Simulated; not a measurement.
# Ga2SeS (model structure): what the settings do to the optical spectrum

Aim: to see which settings the spectrum of Ga2SeS (model structure) depends on, and what each costs. The structure is a model built here, which may or may not match a known phase.

Main program and level: unnamed code; DFT, PBE, plane-wave PAW, default files, scalar-relativistic, independent-particle optical response without local fields.

## Step 1: The starting structure

The cell holds 4 atoms: 1 Se, 2 Ga and 1 S. Cell: a = 3.669 Å, b = 3.669 Å, c = 33.025 Å, α = 90.0°, β = 90.0°, γ = 60.0°. The Se of the upper face replaced by S in a single layer of GaSe. Vacuum lies along c. The height across the vacuum is the one that the program set for its solve, not the one typed.

## Step 2: Relaxation

The structure was built or cut out here, so it is relaxed before any spectrum is computed.

This step: DFT, PBE, plane-wave PAW, default files, scalar-relativistic, relaxation.

input.yaml reads:

```yaml
crystal:
  lattice:
    - [3.66890897, 0.0, 0.0]
    - [1.83445449, 3.17736837, 0.0]
    - [0.0, 0.0, 20.74487116]
  atoms:
    - { symbol: Se, position: [0.66666667, 0.66666667, 0.38882735] }
    - { symbol: Ga, position: [0.0, 0.0, 0.44290587] }
    - { symbol: Ga, position: [0.0, 0.0, 0.5570461] }
    - { symbol: S, position: [0.66666667, 0.66666667, 0.61117265] }
  periodic: [true, true, false]
kpoints:
  mp_grid: { grid: [8, 8, 1] }
scf:
  occupations: { method: fermi_dirac, width: 0.05 }
hamiltonian:
  xc: pbe
  pseudopotentials: { kind: paw }
output:
  forces: true
  stress: true
relax:
  f_tol: 0.02
  max_steps: 50
  cell: {}
```

Run with:

```console
$ dft run input.yaml --threads 4 --pin off --max-ram 8192MiB --backend cpu --events-out ev --progress --plain --runs-dir out
```

Numbers of over 12 decimals in the logs are rounded to 6 here.

What it wrote:

```text
[...]
cell:  # Å, volume = 396.1269 Å³
    - [3.721604, -2.928212381713117e-9, 0]
    - [1.860802, 3.223003, 0]
    - [0, 0, 33.025049]
  atoms:
    - { symbol: Se, position: [0.666667, 0.666667, 0.241240] }
    - { symbol: Ga, position: [3.700743401643804e-17, -9.251858607474689e-18, 0.277967] }
    - { symbol: Ga, position: [3.700743401480776e-17, -9.251858607474689e-18, 0.352774] }
    - { symbol: S, position: [0.666667, 0.666667, 0.384300] }
[key lines of the parts left out:]
SCF converged after 9 iterations
Free energy (F): -13939.637934 eV
Fermi energy:    -4.948815 eV
P = ½ c Tr σ = 0.0246 N/m
```

Elapsed: 4.6 s, on 4 threads of AMD EPYC 9R45, shared host; peak memory 0.75 GiB.

With the open boundary the program solves in a cell lengthened to 33.0 Å along the normal; volumes below are of that cell.

The steps of the relaxation:

```
step  energy less that of the first step (eV)  largest force component (eV/Å)  volume (Å³)
   1                                   0.0000                          1.2127       384.99
   2                                  -0.1186                          0.2143       391.78
   3                                  -0.1229                          0.0490       395.07
   4                                  -0.1233                          0.0051       396.13
  5*                                  -0.1238                          0.0050       396.13
```

Relaxation steps marked * repeat the geometry before them on a plane-wave basis chosen anew for their cell, so energy and pressure can jump there.

The run keeps the 6 symmetry operations that it works with, so distortions that break them were not tested.

```
cell as run  before  after  change
      a (Å)   3.669  3.722  +1.4 %
      b (Å)   3.669  3.722  +1.4 %
```

The atoms that moved most (Å, along periodic axes as changes of fractional coordinates times the final cell, across vacuum about the mean position):

```
atom     dx     dy      dz  length
 Se1  0.000  0.000  -0.099   0.099
 Ga3  0.000  0.000   0.095   0.095
  S4  0.000  0.000   0.013   0.013
 Ga2  0.000  0.000  -0.008   0.008
```

The relaxed structure:

```cif
data_structure
_symmetry_space_group_name_H-M 'P 1'
_symmetry_Int_Tables_number 1
_cell_length_a 3.7216
_cell_length_b 3.7216
_cell_length_c 33.0250
_cell_angle_alpha 90.000
_cell_angle_beta 90.000
_cell_angle_gamma 60.000
_cell_volume 396.13
loop_
_atom_site_label
_atom_site_type_symbol
_atom_site_fract_x
_atom_site_fract_y
_atom_site_fract_z
_atom_site_occupancy
Se1 Se 0.66667 0.66667 0.24124 1
Ga2 Ga 0.00000 0.00000 0.27797 1
Ga3 Ga 0.00000 0.00000 0.35277 1
S4 S 0.66667 0.66667 0.38430 1
```

The relaxation ends with a largest force component of 0.0050 eV/Å.

## Step 3: Spectrum

With the density converged, the vertical transitions are summed over the zone.

This step: DFT, PBE, plane-wave PAW, default files, scalar-relativistic, independent-particle optical response without local fields.

input.yaml reads:

```yaml
crystal:
  lattice:
    - [3.7216038207, -2.9e-09, 0.0]
    - [1.8608019129, 3.2230034501, 0.0]
    - [0.0, 0.0, 33.0250492031]
  atoms:
    - { symbol: Se, position: [0.6666666667, 0.6666666667, 0.2412400878] }
    - { symbol: Ga, position: [0.0, 0.0, 0.2779666081] }
    - { symbol: Ga, position: [0.0, 0.0, 0.3527744631] }
    - { symbol: S, position: [0.6666666667, 0.6666666667, 0.3842999654] }
  periodic: [true, true, false]
kpoints:
  mp_grid: { grid: [8, 8, 1] }
scf:
  occupations: { method: fixed }
hamiltonian:
  xc: pbe
  pseudopotentials: { kind: paw }
output:
  optics:
    e_range: [0, 15]
    de: 0.05
    sigma: 0.1
    nscf_kmesh: { grid: [15, 15, 1] }
    bands: { spectra_wanted_up_to: 15 }
```

What it wrote:

```text
[...]
Crystal: 4 atoms, lattice volume = 396.127 Å³
Basis set: ecut = 420 eV, 7779 PW (Γ)
Bands: 29, of which v1, the nominal top of the filled ones, is band 24 counted from 1 (23 counted from 0)
[...]
k-points: 10 of 64 (time reversal used)
[...]
SCF 1 converged in 13 iterations: F = -13939.637983 eV  dr2 = 4.03e-12
[...]
SCF converged after 13 iterations
Free energy (F): -13939.637983 eV
[...]
Fermi energy:    -6.018741 eV
[...]
(head of the table of spectra)
# eps_inf(xx yy zz) = 2.713626 2.713626 2.520773
# eps_inf_bands = all
# eps_inf_summed_bands(xx yy zz) = 2.699110 2.699110 2.506113
# eps_inf_completed(xx yy zz) = 2.713626 2.713626 2.520773
# k_sum = mesh_cells
# eps2_relative_error = 0.0004
# eps_inf_relative_error = 0.0040
# f_sum_n_eff(xx yy zz) = 18.739937 18.739937 18.668745 of n_electrons = 48.000000
# f_sum_n_eff_momentum_only(xx yy zz) = 19.617755 19.617755 19.509571
# n_bands = 91
# n_bands_set_by = photon_energy
# valid_up_to_ev = 21.678403
# evaluated_top_ev = 70.350000
# all_electron_strengths = true
# band_completion = completed
# lanczos_steps = 6
# wanted_up_to_ev = 15.000000
# change_inside_cells = 0.0000 (estimated)
```

Elapsed: 28 s, on 4 threads; peak memory 1.5 GiB.

Read-outs, printed or worked out from the files:

* static polarisability along x: 4.503 Å
* onset (0.5 % absorbance, or the direct gap if higher): 2.244 eV
* strongest absorbance peak: 4.158 eV
* peak absorbance: 27.73 %
* least direct gap on the mesh: 2.133 eV
* bands summed: 91
* spectra valid up to: 21.68 eV
* program's estimate of the k-sum error in Im epsilon: 0.04 %
* electrons in the f-sum: 18.74

The absorbance of the free sheet, E ∥ x or y has structure finer than the step of the table below, so its rows give means over 0.5 eV, whole bins alone (the curve runs from 0 to 15 eV). Peaks (eV: height): 4.15: 27.7, 4.65: 27.4, 6.40: 20.1.

Table of absorbance of the free sheet, E ∥ x or y by photon energy; means over each step:

```
photon energy (eV)  absorbance of the free sheet, E ∥ x or y (%)
               1.5                                             0
               2.0                                        0.0632
               2.5                                         0.960
               3.0                                          2.77
               3.5                                          7.46
               4.0                                          18.5
               4.5                                          23.3
               5.0                                          23.7
               5.5                                          17.9
               6.0                                          15.7
               6.5                                          18.1
               7.0                                          17.0
               7.5                                          13.8
               8.0                                          10.3
               8.5                                          8.91
               9.0                                          7.56
               9.5                                          6.93
              10.0                                          7.54
              10.5                                          6.31
              11.0                                          4.76
              11.5                                          4.31
              12.0                                          4.47
              12.5                                          3.32
              13.0                                          2.90
              13.5                                          2.44
              14.0                                          2.42
              14.5                                          2.77
```

## Step 4: Sum at the mesh points, 14×14×1

Without k·p interpolation the sum runs over the mesh points alone, as most programs do it; it is cheaper and noisier.

Changes to input.yaml since step 3:

```diff
@@ -23,3 +23,4 @@
     sigma: 0.1
-    nscf_kmesh: { grid: [15, 15, 1] }
+    nscf_kmesh: { grid: [14, 14, 1] }
+    kdotp_interpolation: "off"
     bands: { spectra_wanted_up_to: 15 }
```

What it wrote:

```text
[...]
Crystal: 4 atoms, lattice volume = 396.127 Å³
Basis set: ecut = 420 eV, 7779 PW (Γ)
Bands: 29, of which v1, the nominal top of the filled ones, is band 24 counted from 1 (23 counted from 0)
[...]
k-points: 10 of 64 (time reversal used)
[...]
SCF 1 converged in 13 iterations: F = -13939.637983 eV  dr2 = 4.03e-12
[...]
SCF converged after 13 iterations
Free energy (F): -13939.637983 eV
[...]
Fermi energy:    -6.018741 eV
[...]
(head of the table of spectra)
# eps_inf(xx yy zz) = 2.714892 2.714892 2.520827
# eps_inf_bands = all
# eps_inf_summed_bands(xx yy zz) = 2.700381 2.700381 2.506170
# eps_inf_completed(xx yy zz) = 2.714892 2.714892 2.520827
# k_sum = mesh_points (output.optics.kdotp_interpolation: off)
# eps_inf_relative_error = 0.0016
# f_sum_n_eff(xx yy zz) = 18.735628 18.735628 18.666688 of n_electrons = 48.000000
# f_sum_n_eff_momentum_only(xx yy zz) = 19.620873 19.620873 19.510984
# n_bands = 91
# n_bands_set_by = photon_energy
# valid_up_to_ev = 21.733428
# evaluated_top_ev = 70.300000
# all_electron_strengths = true
# band_completion = completed
# lanczos_steps = 6
# wanted_up_to_ev = 15.000000
```

Run time: 13 s. Hardware: 4 threads; peak memory 1.3 GiB.

Numbers from this step:

| Item | Value |
| --- | --- |
| static polarisability along x | 4.507 Å |
| spectra valid up to | 21.73 eV |

The sum runs over mesh points 0.14 Å⁻¹ apart with no interpolation, so peaks are partly noise of the mesh and static values carry its error.

The absorbance of the free sheet has structure finer than the step of the table below, so its rows give means over 0.5 eV, whole bins alone (the curve runs from 0 to 15 eV). Peaks (eV: height): base run 4.15: 27.7, 4.65: 27.4, 6.40: 20.1; sum at the mesh points, 14×14×1 4.10: 28.4, 4.55: 31.9, 4.95: 28.6, 5.50: 20.6, 5.75: 19.1, 6.30: 20.2, 6.75: 21.2.

The runs together. The absorbance of the free sheet by photon energy; means over each step:

```
photon energy (eV)  base run (%)  sum at the mesh points, 14×14×1 (%)
               1.5             0                                    0
               2.0        0.0632                                0.197
               2.5         0.960                                0.947
               3.0          2.77                                 2.80
               3.5          7.46                                 7.13
               4.0          18.5                                 18.6
               4.5          23.3                                 23.1
               5.0          23.7                                 23.1
               5.5          17.9                                 17.8
               6.0          15.7                                 15.8
               6.5          18.1                                 18.3
               7.0          17.0                                 16.8
               7.5          13.8                                 13.0
               8.0          10.3                                 11.3
               8.5          8.91                                 8.24
               9.0          7.56                                 7.91
               9.5          6.93                                 7.10
              10.0          7.54                                 7.24
              10.5          6.31                                 6.26
              11.0          4.76                                 4.86
              11.5          4.31                                 4.48
              12.0          4.47                                 4.25
              12.5          3.32                                 3.38
              13.0          2.90                                 2.89
              13.5          2.44                                 2.40
              14.0          2.42                                 2.46
              14.5          2.77                                 2.77
```

The static polarisability hardly moves (4.503 to 4.507 Å) and the least direct gap stays at 2.13 eV, in 47 % of the base run's time.

## Step 5: Settings drawn wide

A run with unusual but legal settings.

Changes to input.yaml since step 4:

```diff
@@ -15,2 +15,3 @@
   occupations: { method: fixed }
+  mixing: { algorithm: anderson, beta: 0.5, ndim: 2 }
 hamiltonian:
@@ -18,2 +19,3 @@
   pseudopotentials: { kind: paw }
+  dispersion: d4
 output:
@@ -23,4 +25,3 @@
     sigma: 0.1
-    nscf_kmesh: { grid: [14, 14, 1] }
-    kdotp_interpolation: "off"
+    nscf_kmesh: { grid: [15, 15, 1] }
     bands: { spectra_wanted_up_to: 15 }
```

What it wrote:

```text
[...]
Crystal: 4 atoms, lattice volume = 396.127 Å³
Basis set: ecut = 420 eV, 7779 PW (Γ)
Bands: 29, of which v1, the nominal top of the filled ones, is band 24 counted from 1 (23 counted from 0)
[...]
k-points: 10 of 64 (time reversal used)
[...]
SCF 1 converged in 22 iterations: F = -13940.807377 eV  dr2 = 7.79e-12
[...]
SCF converged after 22 iterations
[...]
Free energy (F): -13940.807377 eV
[...]
Fermi energy:    -6.018742 eV
[...]
(head of the table of spectra)
# eps_inf(xx yy zz) = 2.713626 2.713626 2.520773
# eps_inf_bands = all
# eps_inf_summed_bands(xx yy zz) = 2.699109 2.699109 2.506113
# eps_inf_completed(xx yy zz) = 2.713626 2.713626 2.520773
# k_sum = mesh_cells
# eps2_relative_error = 0.0004
# eps_inf_relative_error = 0.0040
# f_sum_n_eff(xx yy zz) = 18.739928 18.739928 18.668737 of n_electrons = 48.000000
# f_sum_n_eff_momentum_only(xx yy zz) = 19.617754 19.617754 19.509571
# n_bands = 91
# n_bands_set_by = photon_energy
# valid_up_to_ev = 21.678399
# evaluated_top_ev = 70.350000
# all_electron_strengths = true
# band_completion = completed
# lanczos_steps = 6
# wanted_up_to_ev = 15.000000
# change_inside_cells = 0.0000 (estimated)
```

Wall time 28 s (4 threads); peak memory 1.6 GiB; 1.8 min of CPU time.

Read-outs, printed or worked out from the files:

* static polarisability along x: 4.503 Å
* spectra valid up to: 21.68 eV

The absorbance of the free sheet has structure finer than the step of the table below, so its rows give means over 0.5 eV, whole bins alone (the curve runs from 0 to 15 eV). Peaks (eV: height): base run 4.15: 27.7, 4.65: 27.4, 6.40: 20.1; settings drawn wide 4.15: 27.7, 4.65: 27.4, 6.40: 20.1.

The runs together. The absorbance of the free sheet by photon energy; means over each step:

```
photon energy (eV)  base run (%)  settings drawn wide (%)
               1.5             0                        0
               2.0        0.0632                   0.0632
               2.5         0.960                    0.960
               3.0          2.77                     2.77
               3.5          7.46                     7.46
               4.0          18.5                     18.5
               4.5          23.3                     23.3
               5.0          23.7                     23.7
               5.5          17.9                     17.9
               6.0          15.7                     15.7
               6.5          18.1                     18.1
               7.0          17.0                     17.0
               7.5          13.8                     13.8
               8.0          10.3                     10.3
               8.5          8.91                     8.91
               9.0          7.56                     7.56
               9.5          6.93                     6.93
              10.0          7.54                     7.54
              10.5          6.31                     6.31
              11.0          4.76                     4.76
              11.5          4.31                     4.31
              12.0          4.47                     4.47
              12.5          3.32                     3.32
              13.0          2.90                     2.90
              13.5          2.44                     2.44
              14.0          2.42                     2.42
              14.5          2.77                     2.77
```

The static polarisability stays at 4.50 Å, the least direct gap stays at 2.13 eV, the onset stays at 2.24 eV and the strongest peak stays at 4.16 eV, at about the same cost.

(Continued in part 2 of 2.)

[Logs are printed without paths, hosts, clocks, repeated set-up lines and the standing remarks that a program may print on its own settings, such as how far it seeks lower states.]

[Hosts, paths, dates, database ids (printed as entryN), source tags and the programs' standing remarks are cut or masked in the printed files.]
